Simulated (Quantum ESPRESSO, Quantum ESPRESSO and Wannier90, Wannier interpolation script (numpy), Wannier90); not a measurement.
# Strain and the Hall conductivities of Zr

Aim: follow the Hall conductivities of Zr as the cell is strained.

Program: Quantum ESPRESSO and Wannier90. Level of theory: PBE, plane waves, spinors with spin–orbit coupling; Wannier interpolation. Results are calculated unless marked as measured.

## 1. The structure

The structure is hexagonal, space group P6_3/mmc (No. 194). The conventional cell has a = 3.232 Å, b = 3.232 Å, c = 5.147 Å, α = 90.00°, β = 90.00°, γ = 120.00°. Zr has 12 Zr at 3.18 to 3.23 Å nearest.

The cell is taken from the Crystallography Open Database. 

## 2. SCF on spinors, Quantum ESPRESSO

Without spin–orbit coupling the spin Hall conductivity of a non-magnetic crystal vanishes, so the run uses two-component states. It also sets the energy scale for the windows of the Wannier step.

The input, scf.in:

```
&control
  calculation = 'scf', prefix = 'w', outdir = './tmp', pseudo_dir = './pseudo'
/
&system
  ibrav = 0, nat = 2, ntyp = 1
  ecutwfc = 56
  occupations = 'smearing', smearing = 'fd', degauss = 0.003675
  nbnd = 55
  noncolin = .true., lspinorb = .true.
/
&electrons
  conv_thr = 1e-09, mixing_beta = 0.4, mixing_mode = 'plain', electron_maxstep = 100
/
CELL_PARAMETERS angstrom
 3.23200000 0.00000000 0.00000000
 -1.61600000 2.79899410 0.00000000
 0.00000000 0.00000000 5.14700000
ATOMIC_SPECIES
 Zr 1.0 Zr.upf
ATOMIC_POSITIONS crystal
 Zr 0.33333333 0.66666667 0.25000000
 Zr 0.66666667 0.33333333 0.75000000
K_POINTS automatic
 8 8 4 0 0 0
```

Command:

```sh
$ OMP_NUM_THREADS=1 mpirun -n 4 pw.x -nk 4 -in scf.in > scf.out
```

What it wrote:

```text
[excerpt: banner, timings and solver notes left out]
Program PWSCF v.7.5 starts
     bravais-lattice index     =            0
     lattice parameter (alat)  =       6.1076  a.u.
     unit-cell volume          =     314.2130 (a.u.)^3
     number of atoms/cell      =            2
     number of atomic types    =            1
     number of electrons       =        24.00
     number of Kohn-Sham states=           55
[...]
Called by electrons:
     Called by c_bands:
     Called by *egterg:
     Called by h_psi:
                                        0.00s GPU  (     290 calls)
     General routines
     Parallel routines
=------------------------------------------------------------------------------=
   JOB DONE.
=------------------------------------------------------------------------------=
=------------------------------------------------------------------------------=
   JOB DONE.
=------------------------------------------------------------------------------=
[key lines of the parts left out:]
!    total energy              =    -202.48186088 Ry
the Fermi energy is    14.1636 ev
convergence has been achieved in   8 iterations
```

The job ended after 28 s (4 MPI ranks of Arm Neoverse V1, shared host).

This step gave:

- Fermi energy: 14.16 eV

The run, held to time reversal, converged; its Fermi energy lies at 14.16 eV on this program's zero.

## 3. States on the Wannier mesh

This interface needs every point of a uniform mesh, without symmetry, and many empty states for the outer window.

The input, nscf.in:

```
&control
  calculation = 'nscf', prefix = 'w', outdir = './tmp', pseudo_dir = './pseudo', verbosity = 'low'
/
&system
  ibrav = 0, nat = 2, ntyp = 1
  ecutwfc = 56
  occupations = 'smearing', smearing = 'fd', degauss = 0.003675
  nbnd = 90
  noncolin = .true., lspinorb = .true.
  nosym = .true., noinv = .true.
/
&electrons
  conv_thr = 1e-09, mixing_beta = 0.4, mixing_mode = 'plain', electron_maxstep = 100, diago_full_acc = .true.
/
CELL_PARAMETERS angstrom
 3.23200000 0.00000000 0.00000000
 -1.61600000 2.79899410 0.00000000
 0.00000000 0.00000000 5.14700000
ATOMIC_SPECIES
 Zr 1.0 Zr.upf
ATOMIC_POSITIONS crystal
 Zr 0.33333333 0.66666667 0.25000000
 Zr 0.66666667 0.33333333 0.75000000
K_POINTS crystal
75
 0.0000000000 0.0000000000 0.0000000000 0.01333333
 0.0000000000 0.0000000000 0.3333333333 0.01333333
 0.0000000000 0.0000000000 0.6666666667 0.01333333
 ... (the rest of the uniform mesh)
```

Command:

```sh
$ OMP_NUM_THREADS=1 mpirun -n 4 pw.x -nk 4 -in nscf.in > nscf.out
```

What it wrote:

```text
[excerpt: banner, timings and solver notes left out]
[banner, memory and clock lines left out]
     bravais-lattice index     =            0
     lattice parameter (alat)  =       6.1076  a.u.
     unit-cell volume          =     314.2130 (a.u.)^3
     number of atoms/cell      =            2
     number of atomic types    =            1
     number of electrons       =        24.00
     number of Kohn-Sham states=           90
     kinetic-energy cutoff     =      56.0000  Ry
     charge density cutoff     =     224.0000  Ry
[...]
33.1002  33.1002  33.6820  33.6820  35.5314  35.5314  35.6476  35.6476
    36.9458  36.9458  37.2815  37.2815  39.2968  39.2968  40.0747  40.0747
    40.2265  40.2265  42.2972  42.2972  42.5284  42.5284  42.8324  42.8324
    44.0706  44.0706  45.5930  45.5930  47.5917  47.5917  47.6210  47.6210
    48.4954  48.4954
     the Fermi energy is    13.9955 ev
     (compare with:    14.1636 eV, computed in scf)
     XML data file, pseudopotentials, collected wavefunctions
                                        0.00s GPU  (     695 calls)
                                        0.00s GPU  (     695 calls)
```

It took 1.9 min on 4 MPI ranks; 7.6 min of CPU time.

## 4. Overlaps, projections and spin matrices

Overlaps between neighbouring points give spreads and the position operator; the spin matrices serve the spin current.

The input, pw2wan.in:

```
&inputpp
  outdir = './tmp', prefix = 'w', seedname = 'w'
  write_mmn = .true., write_amn = .true., write_spn = .true., spn_formatted = .true.
/
```

Command:

```sh
$ OMP_NUM_THREADS=1 mpirun -n 4 pw2wannier90.x -in pw2wan.in > pw2wannier90.out
```

What it wrote:

```text
[excerpt: banner, timings and solver notes left out]
[banner, memory and clock lines left out]
     Reading nscf_save data
     ./tmp/w.save/
     IMPORTANT: XC functional enforced from input :
     Exchange-correlation= PBE
                           (   1   4   3   4   0   0   0)
     Any further DFT definition will be discarded
     Please, verify this is what you really want
     Reading collected, re-writing distributed wavefunctions
      Spin CASE ( non-collinear )
  Wannier mode is: standalone
  -----------------
  *** Reading nnkp
  -----------------
[...]
-0.000005    0.577353    0.398128  1  1  1    1.000000
[... cut ...]
  *** Compute  A projections
  Number of local k points =       75
  AMN calculated
  ---------------
  *** Compute  M
  ---------------
  Number of local k points =       75
  MMN calculated
  ------------------
  *** Compute  Spin
  ------------------
  Number of local k points =       75
  SPIN calculated
  *** Orbital terms are not computed
  *** SHC terms are not computed
  ----------------
  *** Write bands
  ----------------
  *** Plot info is not printed
  *** Parity info is not printed
  ------------
  *** Stop pp
  ------------
     Internal routines:
     Internal routines:
```

Elapsed: 30 s, on 4 MPI ranks.

## 5. Subspace and localisation

Wannier90 first disentangles the subspace, then fixes the gauge.

The input, w.win:

```
num_wann = 36
num_bands = 74
exclude_bands = 1-16
dis_win_max = 47.29
dis_froz_max = 17.16
dis_num_iter = 200
dis_conv_tol = 1e-7
dis_mix_ratio = 0.8
num_iter = 200
conv_tol = 1e-6
conv_window = 4
num_print_cycles = 50
guiding_centres = true
spinors = true
spn_formatted = true
write_u_matrices = true
begin projections
f=0.333333,0.666667,0.250000:s;p;d
f=0.666667,0.333333,0.750000:s;p;d
end projections
begin unit_cell_cart
ang
 3.23200000 0.00000000 0.00000000
 -1.61600000 2.79899410 0.00000000
 0.00000000 0.00000000 5.14700000
end unit_cell_cart
begin atoms_frac
Zr 0.33333333 0.66666667 0.25000000
Zr 0.66666667 0.33333333 0.75000000
end atoms_frac
mp_grid = 5 5 3
begin kpoints
 0.0000000000 0.0000000000 0.0000000000
 0.0000000000 0.0000000000 0.3333333333
 0.0000000000 0.0000000000 0.6666666667
 ... (the rest of the uniform mesh)
end kpoints
```

Command:

```sh
$ OMP_NUM_THREADS=1 mpirun -n 4 wannier90.x w > wannier90.out
```

What it wrote:

```text
[excerpt: banners, tables of k-points and intermediate centres left out]
                                    SYSTEM
                                    ------
                              Lattice Vectors (Ang)
                    a_1     3.232000   0.000000   0.000000
                    a_2    -1.616000   2.798994   0.000000
                    a_3     0.000000   0.000000   5.147000
                   Unit Cell Volume:      46.56156  (Ang^3)
                        Reciprocal-Space Vectors (Ang^-1)
                    b_1     1.944055   1.122401  -0.000000
[...]
|    Tag                                                Ncalls|
 |---------------------------------------------------------------------------|
 |kmesh: get                                        :         1|
 |overlap: read                                     :         1|
 |dis: main                                         :         1|
 |wann: main                                        :         1|
 |plot: main                                        :         1|
 *---------------------------------------------------------------------------*
 All done: wannier90 exiting
```

Numbers from this step:

- gauge-invariant spread: 41.68 Å²
- diagonal spread: 0.04234 Å²
- off-diagonal spread: 12.12 Å²
- total spread: 53.84 Å²

Interpolated by postw90 (geninterp) along a path through the zone, the model misses the run's bands near the Fermi energy by 8.9 meV r.m.s. (38 meV at most).

## 6. Sums over the zone

Now the model is summed over the zone. Several meshes show the convergence; the finer ones use the symmetry of the state to skip equivalent points.

A script takes Wannier90's subspace and gauge as they are, with no iterations of its own, and reads the exact spin matrices. Pairs of states closer than 0.02 eV are damped in the spin and orbital sums (the key broadening serves the optics alone). Meshes are rounded to multiples of the Wannier mesh, and the results are averaged over the point group, which imposes its zeros and equalities. 

The input, berry.in:

```
seed = w
model = wannier90
reduce_mesh = true
fermi_energy = 14.16355
temperature = 300
threads = 4
electrons = 8
meshes = 25 25 15  50 50 30  70 70 42
outer_window = 8.28 47.29
frozen_window = 8.28 17.16
broadening = 0.1
```

Command:

```sh
$ python berry.py berry.in
```

What it wrote:

```text
Wannier interpolation of Berry-phase quantities

 bands 74, functions 36, k-points 75 (5 5 3), neighbours 8
 states in the outer window: 68 to 72; frozen: 14 to 20
 subspace: Omega_I = 41.6752 A^2 [...]; least singular value of the projections 3.62e-02; [...]; share on the trial orbitals 0.9650
 total spread 53.8404 A^2
   n      centre (A)                     spread (A^2)
   1   -0.0052    1.2049    0.8248     1.5072
   2   -0.0048    1.2050    0.8251     1.5078
   3   -0.1933    2.1697    1.9638     1.5765
   4   -0.2046    2.1698    1.9616     1.5740
   5   -0.8091    1.9986    1.0530     1.5842
   6   -0.8072    1.9964    1.0510     1.5838
[...]
sums are averaged over 48 operations of the point group (24 with time reversal)
 Fermi level of the model for 8 electrons at 300 K: 14.1399 eV (-24 meV from the typed one)
 model ready after 5 s

 anomalous Hall conductivity at the Fermi level (S/cm)
   mesh            T = 0: yz          zx          xy    |  T: yz          zx          xy       seconds   points summed
   25   25   15          0.0         0.0         0.0  |         0.0         0.0         0.0       7.7      9375
   50   50   30          0.0         0.0         0.0  |         0.0         0.0         0.0       5.1      6300
   70   70   42          0.0         0.0         0.0  |         0.0         0.0         0.0      11.5     14400
 mesh 25 25 15: spin Hall z:xy x:yz y:zx    -251.6     -29.1      -4.7; orbital    2546.6    5576.5    4329.9; Nernst   0.000   0.000   0.000
 mesh 50 50 30: spin Hall z:xy x:yz y:zx    -255.5     -37.1      -9.4; orbital    2604.6    5578.9    4348.8; Nernst   0.000   0.000   0.000
 mesh 70 70 42: spin Hall z:xy x:yz y:zx    -251.1     -35.8      -9.7; orbital    2602.3    5581.6    4350.9; Nernst   0.000   0.000   0.000
 largest part removed by the averaging on the shifted mesh 25 25 15 (noise of model and mesh): ahc 3, shc 11, ohc 100

 at the Fermi level, T = 300 K: states below 8.000, density of states 1.864 /eV a cell
[...]
plasma energies xx yy zz (eV):    3.890    3.890    4.048
[...]
spin Hall conductivity ((hbar/e) S/cm); rows current, columns field
   x         0.0        0.0        0.0
             0.0        0.0      -35.8
             0.0        9.7        0.0
   y         0.0        0.0       35.8
             0.0        0.0        0.0
            -9.7        0.0        0.0
   z         0.0     -251.1        0.0
           251.1        0.0        0.0
             0.0        0.0        0.0
 orbital (atom-centred) Hall conductivity ((hbar/e) S/cm); rows current, columns field
   x         0.0        0.0        0.0
             0.0        0.0     5581.6
             0.0    -4350.9        0.0
   y         0.0        0.0    -5581.6
             0.0        0.0        0.0
          4350.9        0.0        0.0
   z         0.0     2602.3        0.0
         -2602.3        0.0        0.0
             0.0        0.0        0.0
[...]
done after 30 s
```

It took 30 s on 4 threads; peak memory 0.42 GiB; 1.8 min of CPU time.

Counting electrons on the dense mesh moves the Fermi energy by -24 meV from the typed one; the mesh and smearing of the self-consistent run and the miss of the model all enter. All sums of the script use the moved value.

The model follows the run's bands within 1.5 eV of the Fermi energy to 8.9 meV r.m.s. and 38 meV at worst, inside the 50 and 400 meV that were set as limits.

On the meshes from coarse to fine the spin Hall component z:xy at 300 K reads -252, -256 and -251 (hbar/e) S/cm. The last step changes it by about 2 %, so at the Fermi energy the sum has settled for this model.

T = 300 K, mesh [70, 70, 42]. The spin Hall conductivity by shift of the Fermi energy, zero at the neutral filling; values in (hbar/e) S/cm:

| shift of the Fermi energy (eV) | z:xy | x:yz | y:zx |
| --- | --- | --- | --- |
| -1.50 | 232 | 265 | 277 |
| -1.40 | 248 | 196 | 214 |
| -1.35 | 353 | 183 | 199 |
| -1.25 | 300 | 224 | 228 |
| -1.20 | 282 | 322 | 324 |
| -1.10 | 325 | 328 | 329 |
| -1.00 | 254 | 119 | 115 |
| -0.95 | 249 | 82.7 | 77.9 |
| -0.85 | 249 | 46.1 | 42.8 |
| -0.75 | 232 | 33.5 | 24.1 |
| -0.70 | 188 | 11.8 | 18.3 |
| -0.60 | 19.9 | 0.4 | 11.9 |
| -0.55 | -23.9 | 9 | 12.7 |
| -0.45 | -61.2 | 44 | 46.8 |
| -0.35 | -77.2 | 183 | 187 |
| -0.30 | -78 | 109 | 111 |
| -0.20 | -104 | 15.3 | 16 |
| -0.10 | -280 | -5.2 | -3.9 |
| -0.05 | -331 | -16 | -7.6 |
| 0.00 | -251 | -35.8 | -9.7 |
| 0.05 | -150 | -57.2 | -10.4 |
| 0.10 | -41.4 | -76.1 | -5 |
| 0.20 | 317 | -108 | 9.7 |
| 0.30 | 161 | -134 | -66.3 |
| 0.35 | 60.1 | -150 | -104 |
| 0.45 | -37.8 | -192 | -175 |
| 0.55 | -169 | -231 | -232 |
| 0.60 | -301 | -288 | -295 |
| 0.70 | -565 | -455 | -475 |
| 0.75 | -607 | -524 | -546 |
| 0.85 | -494 | -617 | -641 |
| 0.95 | -287 | -492 | -503 |
| 1.00 | -239 | -382 | -396 |
| 1.10 | -220 | -459 | -504 |
| 1.20 | -87.4 | -326 | -378 |
| 1.25 | -116 | -304 | -361 |
| 1.35 | -256 | -254 | -365 |
| 1.40 | -268 | -230 | -367 |
| 1.50 | -330 | -292 | -379 |

## 7. SCF on spinors, Quantum ESPRESSO

The cell is changed (volume strain -0.080, counted from the unstrained cell), and the chain is run anew.

The cell differs from the one that the last finished run ended in (a 3.232 → 3.143 Å, b 3.232 → 3.143 Å, c 5.147 → 5.006 Å).

Edit scf.in of step 2 so:

```diff
@@ -14,5 +14,5 @@
 CELL_PARAMETERS angstrom
- 3.23200000 0.00000000 0.00000000
- -1.61600000 2.79899410 0.00000000
- 0.00000000 0.00000000 5.14700000
+ 3.14340709 0.00000000 0.00000000
+ -1.57170354 2.72227039 0.00000000
+ 0.00000000 0.00000000 5.00591469
 ATOMIC_SPECIES
```

Command:

```sh
$ OMP_NUM_THREADS=1 mpirun -n 4 pw.x -nk 4 -in scf.in > scf.out
```

What it wrote:

```text
[excerpt: banner, timings and solver notes left out]
[banner, memory and clock lines left out]
     bravais-lattice index     =            0
     lattice parameter (alat)  =       5.9402  a.u.
     unit-cell volume          =     289.0759 (a.u.)^3
     number of atoms/cell      =            2
     number of atomic types    =            1
     number of electrons       =        24.00
     number of Kohn-Sham states=           55
[...]
The total energy is F=E-TS. E is the sum of the following terms:
     one-electron contribution =     -29.46110915 Ry
     hartree contribution      =      25.69575285 Ry
     xc contribution           =     -40.22438496 Ry
     ewald contribution        =    -158.48154576 Ry
     convergence has been achieved in   8 iterations
     XML data file, charge density, pseudopotentials, collected wavefunctions
                                        0.00s GPU  (     315 calls)
                                        0.00s GPU  (     315 calls)
[key lines of the parts left out:]
!    total energy              =    -202.47269029 Ry
the Fermi energy is    15.5890 ev
```

The job ended after 27 s (4 MPI ranks).

Numbers from this step:

| Quantity | Value |
| --- | --- |
| Fermi energy | 15.59 eV |

The run, held to time reversal, converged; its Fermi energy lies at 15.59 eV on this program's zero.

## 8. Subspace and localisation

Wannier90 is run for this member, with up to 200 localisation steps.

Edit w.win of step 5 so:

```diff
@@ -3,4 +3,4 @@
 exclude_bands = 1-16
-dis_win_max = 47.29
-dis_froz_max = 17.16
+dis_win_max = 50.47
+dis_froz_max = 18.59
 dis_num_iter = 200
@@ -22,5 +22,5 @@
 ang
- 3.23200000 0.00000000 0.00000000
- -1.61600000 2.79899410 0.00000000
- 0.00000000 0.00000000 5.14700000
+ 3.14340709 0.00000000 0.00000000
+ -1.57170354 2.72227039 0.00000000
+ 0.00000000 0.00000000 5.00591469
 end unit_cell_cart
```

Command:

```sh
$ OMP_NUM_THREADS=1 mpirun -n 4 wannier90.x w > wannier90.out
```

What it wrote:

```text
[excerpt: banners, tables of k-points and intermediate centres left out]
                                    SYSTEM
                                    ------
                              Lattice Vectors (Ang)
                    a_1     3.143407   0.000000   0.000000
                    a_2    -1.571704   2.722270   0.000000
                    a_3     0.000000   0.000000   5.005915
                   Unit Cell Volume:      42.83663  (Ang^3)
                        Reciprocal-Space Vectors (Ang^-1)
                    b_1     1.998846   1.154034  -0.000000
[...]
|    Tag                                                Ncalls|
 |---------------------------------------------------------------------------|
 |kmesh: get                                        :         1|
 |overlap: read                                     :         1|
 |dis: main                                         :         1|
 |wann: main                                        :         1|
 |plot: main                                        :         1|
 *---------------------------------------------------------------------------*
 All done: wannier90 exiting
```

Hardware: 4 MPI ranks.

Numbers from this step:

* gauge-invariant spread: 40.93 Å²
* diagonal spread: 0.04705 Å²
* off-diagonal spread: 11.80 Å²
* total spread: 52.77 Å²

Interpolated by postw90 (geninterp) along a path through the zone, the model misses the run's bands near the Fermi energy by 11 meV r.m.s. (52 meV at most).

(Continued in part 2 of 2.)

[Logs and program files are shortened in this print: banners, set-up blocks, solver, clock and traceback lines can be left out without a mark of their own.]

[Logs are printed without paths, hosts, clocks, repeated set-up lines and the standing remarks that a program may print on its own settings, such as how far it seeks lower states.]

[Hosts, paths, dates, database ids (printed as entryN), source tags and the programs' standing remarks are cut or masked in the printed files.]

[Where a cell is said to come from a database of computed structures, the database is the Materials Project.]

[Lattice constants of own cells that a recipe calls measured were typed without a cited source.]
